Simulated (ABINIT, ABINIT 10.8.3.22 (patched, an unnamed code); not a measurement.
**Quasiparticle gap of SrCl2 (Fm-3m) in ABINIT**

Aim: the G0W0 gap of SrCl2 (Fm-3m) on PBE, step by step.

Method: PBE and many-body steps on it, plane waves, in ABINIT 10.8.3.22 (patched build).

This is a report of a sequence of runs, with most program output left out.

## Step 1: Set-up

Symmetry: Fm-3m, No. 225, cubic system. The conventional cell has a = 6.977 Å, b = 6.977 Å, c = 6.977 Å, α = 90.00°, β = 90.00°, γ = 90.00°. Sr has 8 Cl at 3.02 Å nearest. Nearest to Cl lie 4 Sr at 3.02 Å. Farther neighbours and most contacts between anions are not listed.

The cell and positions come from the Crystallography Open Database and are kept as given unless a step says otherwise.

## Step 2: Ground state

This step: ABINIT 10.8.3.22 (patched build); DFT, PBE, plane waves, norm-conserving pseudopotentials.

The ground-state density comes first.

File run.abi:

```
acell 3*1.0 Angstrom
rprim 
  -0.000000000000 3.488350000000 3.488350000000
  3.488350000000 -0.000000000000 3.488350000000
  3.488350000000 3.488350000000 -0.000000000000
ntypat 2
znucl 38 17
natom 3
typat 1 2 2
xred 
  0.000000000000 0.000000000000 0.000000000000
  0.250000000000 0.250000000000 0.250000000000
  0.750000000000 0.750000000000 0.750000000000
pp_dirpath "pseudos"
pseudos "Sr.upf, Cl.upf"
ecut 28
ngkpt 6 6 6
nshiftk 1
shiftk 0 0 0
kptopt 1
chksymbreak 0
nband 17
occopt 1
tolvrs 1e-10
nstep 60
prtwf 0
optforces 0
optstress 0
indata_prefix "in"
outdata_prefix "out"
tmpdata_prefix "tmp"
```

Run with:

```bash
$ abinit run.abi > log
```

Elapsed: 39 s, on 1 MPI rank of Arm Neoverse V1, shared host; peak memory 0.1 GiB.

Numbers from this step:

```
total energy               : -1831.5037 eV
gap                        : 5.343 eV
k of the valence top       : 0.5, 0.5, 0
k of the conduction bottom : 0, 0, 0
least direct gap           : 5.512 eV
```

The gap is indirect, with the least direct gap 0.17 eV higher.

## Step 3: Bands along the symmetry lines

Levels along a band path, at the cheap level, show where the edges lie and whether the meshes to come will hold them.

File run.abi:

```
acell 3*1.0 Angstrom
rprim 
  -0.000000000000 3.488350000000 3.488350000000
  3.488350000000 -0.000000000000 3.488350000000
  3.488350000000 3.488350000000 -0.000000000000
ntypat 2
znucl 38 17
natom 3
typat 1 2 2
xred 
  0.000000000000 0.000000000000 0.000000000000
  0.250000000000 0.250000000000 0.250000000000
  0.750000000000 0.750000000000 0.750000000000
pp_dirpath "pseudos"
pseudos "Sr.upf, Cl.upf"
ecut 28
iscf -2
irdden 1
kptopt 0
nkpt 50
kpt 
  0.00000000 0.00000000 0.00000000
  0.06250000 0.00000000 0.06250000
  0.12500000 0.00000000 0.12500000
  0.18750000 0.00000000 0.18750000
  0.25000000 0.00000000 0.25000000
  0.31250000 0.00000000 0.31250000
  0.37500000 0.00000000 0.37500000
  0.43750000 0.00000000 0.43750000
  0.50000000 0.00000000 0.50000000
  0.51562500 0.03125000 0.51562500
  0.53125000 0.06250000 0.53125000
  0.54687500 0.09375000 0.54687500
  0.56250000 0.12500000 0.56250000
  0.57812500 0.15625000 0.57812500
  0.59375000 0.18750000 0.59375000
  0.60937500 0.21875000 0.60937500
  0.62500000 0.25000000 0.62500000
  0.37500000 0.37500000 0.75000000
  0.32812500 0.32812500 0.65625000
  0.28125000 0.28125000 0.56250000
  0.23437500 0.23437500 0.46875000
  0.18750000 0.18750000 0.37500000
  0.14062500 0.14062500 0.28125000
  0.09375000 0.09375000 0.18750000
  0.04687500 0.04687500 0.09375000
  0.00000000 0.00000000 0.00000000
  0.06250000 0.06250000 0.06250000
  0.12500000 0.12500000 0.12500000
  0.18750000 0.18750000 0.18750000
  0.25000000 0.25000000 0.25000000
  0.31250000 0.31250000 0.31250000
  0.37500000 0.37500000 0.37500000
  0.43750000 0.43750000 0.43750000
  0.50000000 0.50000000 0.50000000
  0.50000000 0.46875000 0.53125000
  0.50000000 0.43750000 0.56250000
  0.50000000 0.40625000 0.59375000
  0.50000000 0.37500000 0.62500000
  0.50000000 0.34375000 0.65625000
  0.50000000 0.31250000 0.68750000
  0.50000000 0.28125000 0.71875000
  0.50000000 0.25000000 0.75000000
  0.50000000 0.21875000 0.71875000
  0.50000000 0.18750000 0.68750000
  0.50000000 0.15625000 0.65625000
  0.50000000 0.12500000 0.62500000
  0.50000000 0.09375000 0.59375000
  0.50000000 0.06250000 0.56250000
  0.50000000 0.03125000 0.53125000
  0.50000000 0.00000000 0.50000000
istwfk *1
nband 19
nbdbuf 2
tolwfr 1e-08
nstep 40
prtwf 0
prtvol 0
indata_prefix "in"
outdata_prefix "out"
tmpdata_prefix "tmp"
```

Run with:

```bash
$ abinit run.abi > log
```

Wall time 75 s (1 MPI rank); peak memory 0.13 GiB.

Numbers from this step:

```
gap                        : 5.343 eV
k of the valence top       : 0.5, 0, 0.5
k of the conduction bottom : 0, 0, 0
least direct gap           : 5.512 eV
```

The gap is 5.343 eV, as in the run before at this level.

The electronic bands at the labelled points (eV, zero at the top of the highest filled band):

```tsv
point	band 9	band 10	band 11	band 12	band 13	band 14	band 15	band 16
Γ	-2.12	-0.33	-0.33	-0.33	5.34	6.11	6.11	8.97
halfway	-1.72	-1.19	-0.33	-0.33	6.06	6.67	6.79	8.09
X	-1.87	-0.40	-0.40	0.00	5.51	7.05	7.64	8.02
halfway	-1.83	-0.48	-0.43	-0.03	5.65	7.07	7.55	7.75
U	-1.71	-0.71	-0.53	-0.11	5.96	7.14	7.35	7.60
jump to K	-1.71	-0.71	-0.53	-0.11	5.96	7.14	7.35	7.60
halfway	-1.43	-1.31	-0.96	-0.30	6.39	6.66	6.72	8.09
Γ	-2.12	-0.33	-0.33	-0.33	5.34	6.11	6.11	8.97
halfway	-1.75	-0.92	-0.64	-0.64	6.45	6.50	6.50	7.78
L	-1.49	-1.31	-1.04	-1.04	6.73	6.73	7.53	7.85
halfway	-1.39	-1.15	-0.55	-0.53	6.33	6.94	7.40	7.73
W	-1.21	-1.21	-0.31	-0.10	6.24	7.02	7.23	7.23
halfway	-1.69	-0.65	-0.36	-0.04	5.79	7.09	7.43	7.58
X	-1.87	-0.40	-0.40	0.00	5.51	7.05	7.64	8.02
```

## Step 4: Empty states on the mesh, 2×2×2 mesh, 163 bands

The sums over transitions need many empty states on a uniform mesh; this step solves for them.

File run.abi:

```
acell 3*1.0 Angstrom
rprim 
  -0.000000000000 3.488350000000 3.488350000000
  3.488350000000 -0.000000000000 3.488350000000
  3.488350000000 3.488350000000 -0.000000000000
ntypat 2
znucl 38 17
natom 3
typat 1 2 2
xred 
  0.000000000000 0.000000000000 0.000000000000
  0.250000000000 0.250000000000 0.250000000000
  0.750000000000 0.750000000000 0.750000000000
pp_dirpath "pseudos"
pseudos "Sr.upf, Cl.upf"
ecut 28
ngkpt 2 2 2
nshiftk 1
shiftk 0 0 0
kptopt 1
chksymbreak 0
iscf -2
irdden 1
istwfk *1
nband 163
nbdbuf 14
tolwfr 1e-09
nstep 60
prtvol 0
indata_prefix "in"
outdata_prefix "out"
tmpdata_prefix "tmp"
```

Run with:

```bash
$ abinit run.abi > log
```

Run time: 78 s. Hardware: 1 MPI rank; peak memory 0.11 GiB.

Numbers from this step:

```yaml
gap: 5.343 eV
k_of_the_valence_top: 0.5, 0.5, 0
k_of_the_conduction_bottom: 0, 0, 0
least_direct_gap: 5.512 eV
k_points_computed: 3
lowest_point_of_the_top_converged_band_above_the_valence_top: 73.8969 eV
```

On this mesh the gap is 5.343 eV.

## Step 5: Screening, 2×2×2 mesh, 149 bands, screening to 176.9 eV

The RPA dielectric matrix is built and inverted for each q.

This step: RPA screening on PBE, plane waves, norm-conserving pseudopotentials.

Edit run.abi of step 4 so:

```diff
@@ -21,10 +21,11 @@
 chksymbreak 0
-iscf -2
-irdden 1
 istwfk *1
-nband 163
-nbdbuf 14
-tolwfr 1e-09
-nstep 60
-prtvol 0
+occopt 1
+irdwfk 1
+optdriver 3
+nband 149
+ecuteps 6.5
+inclvkb 2
+awtr 1
+symchi 1
 indata_prefix "in"
```

Run with:

```bash
$ abinit run.abi > log
```

The job ended after 34 s (1 MPI rank; peak memory 0.43 GiB).

Numbers from this step:

| Quantity | Value |
| --- | --- |
| ε∞ with local fields, on this mesh, along the program's q direction | 2.866 |
| the same without local fields | 3.374 |
| plasma frequency | 19.74 eV |
| plane waves in the screening matrix | 459 |

Local fields lower ε∞ by 15 %. On a Γ-centred mesh this coarse the value itself is usually too large, while a short band sum pulls it down.

## Step 6: Self-energy, 2×2×2 mesh, 149 bands, screening to 176.9 eV

The self-energy is evaluated for the states that the input lists, and the levels follow from it, in one-shot runs by the linearised quasiparticle equation.

This step: G0W0 on PBE, plane waves, norm-conserving pseudopotentials.

Edit run.abi of step 5 so:

```diff
@@ -24,8 +24,17 @@
 irdwfk 1
-optdriver 3
+optdriver 4
 nband 149
+gwcalctyp 0
+ecutsigx 28
+symsigma 1
+nkptgw 2
+kptgw 
+  0.5000000000 0.5000000000 0.0000000000
+  0.0000000000 0.0000000000 0.0000000000
+bdgw 
+  10 14
+  10 15
 ecuteps 6.5
-inclvkb 2
-awtr 1
-symchi 1
+irdscr 1
+ppmodel 1
 indata_prefix "in"
```

Run with:

```bash
$ abinit run.abi > log
```

Wall time 58 s (1 MPI rank); peak memory 0.48 GiB.

Numbers from this step:

| Item | Value |
| --- | --- |
| G0W0 gap on the points computed | 7.378 eV |
| starting gap on the mesh | 5.343 eV |
| k of the valence top | 0.5, 0.5, 0 |
| k of the conduction bottom | 0, 0, 0 |
| Z at the valence top | 0.807 |
| Z at the conduction bottom | 0.861 |
| least direct G0W0 gap on the computed points | 7.768 eV |

The gap on the mesh goes from 5.34 eV to 7.38 eV, a correction of +2.04 eV.

Limits: finite bands, cutoff and mesh; no spin-orbit coupling; coarse k mesh. v1 is the top filled band, c1 the lowest empty one. Levels before and after the correction, in eV, zero at the valence-band top of each column:

```tsv
	conduction bottom	valence top
Kohn-Sham	5.34	0.00
G0W0	7.38	0.00
```

```tsv
	level	energy (eV)
Kohn-Sham	(0.5 0.5 0) v3-v2	-0.396
Kohn-Sham	(0.5 0.5 0) v1	0.000
Kohn-Sham	(0.5 0.5 0) c1	5.512
Kohn-Sham	(0.5 0.5 0) c2	7.054
Kohn-Sham	Γ v3-v1	-0.334
Kohn-Sham	Γ c1	5.343
Kohn-Sham	Γ c2-c3	6.108
G0W0	(0.5 0.5 0) v3-v2	-0.419
G0W0	(0.5 0.5 0) v1	0.000
G0W0	(0.5 0.5 0) c1	7.892
G0W0	(0.5 0.5 0) c2	10.008
G0W0	Γ v3-v1	-0.390
G0W0	Γ c1	7.378
G0W0	Γ c2-c3	8.869
```

## Step 7: Where the time went

Times are wall times on 1 MPI rank of Arm Neoverse V1, shared host, good to a factor of about two.

```tsv
step	time	share	memory (GiB)
ground state	39 s	14 %	0.1
bands along the symmetry lines	75 s	26 %	0.13
empty states on the mesh	78 s	27 %	0.11
screening	34 s	12 %	0.43
self-energy	58 s	21 %	0.48
```

## Step 8: Results

- PBE gap: 5.34 eV, indirect
- G0W0 gap on the mesh: 7.38 eV
- GW settings: 2×2×2 mesh, 149 bands, screening to 176.9 eV, Godby-Needs plasmon pole
- known limits: not at the basis limit; no spin-orbit coupling; coarse k mesh

**Reading.** G0W0 moves the gap on the mesh from 5.34 eV to 7.38 eV (+2.04 eV), with Z of 0.81 and 0.86 at the edges. Local fields lower the RPA ε∞ on this mesh from 3.37 to 2.87; a Γ-centred mesh this coarse tends to raise both, most where the direct gap is narrow, while a short band sum lowers them. Only 2 of the mesh's irreducible points were corrected, so a valley elsewhere could overtake. Bands and cutoff are finite, so the gap is not at the basis limit. The miss can reach some tenths of an eV and take either sign; the mesh is an error of its own. In the G0W0 run levels were corrected at 2 k points alone, so a gap called «on the mesh» is the least over those, and an edge elsewhere would be missed. The 2×2×2 mesh is coarse for this cell, which bears on the long-range parts of exchange and screening. The many-body steps are scalar-relativistic: spin-orbit coupling is not in them.

[Paths, hosts, dates, memory and timing lines, banners, echoed tables and standing remarks are left out of the program output.]

[Logs are printed without paths, hosts, clocks, repeated set-up lines and the standing remarks that a program may print on its own settings, such as how far it seeks lower states.]

[Runs of the session that timed out or met a known fault of the program may be left out.]

[Hosts, paths, dates, database ids (printed as entryN), source tags and the programs' standing remarks are cut or masked in the printed files.]

[G0W0 gaps are taken among the corrected bands and points alone; a level outside them can change the order at an edge.]

[Where the unnamed code stands beside ABINIT at settings called matched, ABINIT's density can come from a denser mesh and the files from another edition; pairs whose starting gaps differed by over 0.03 eV were left out, so agreement reads better than it is.]
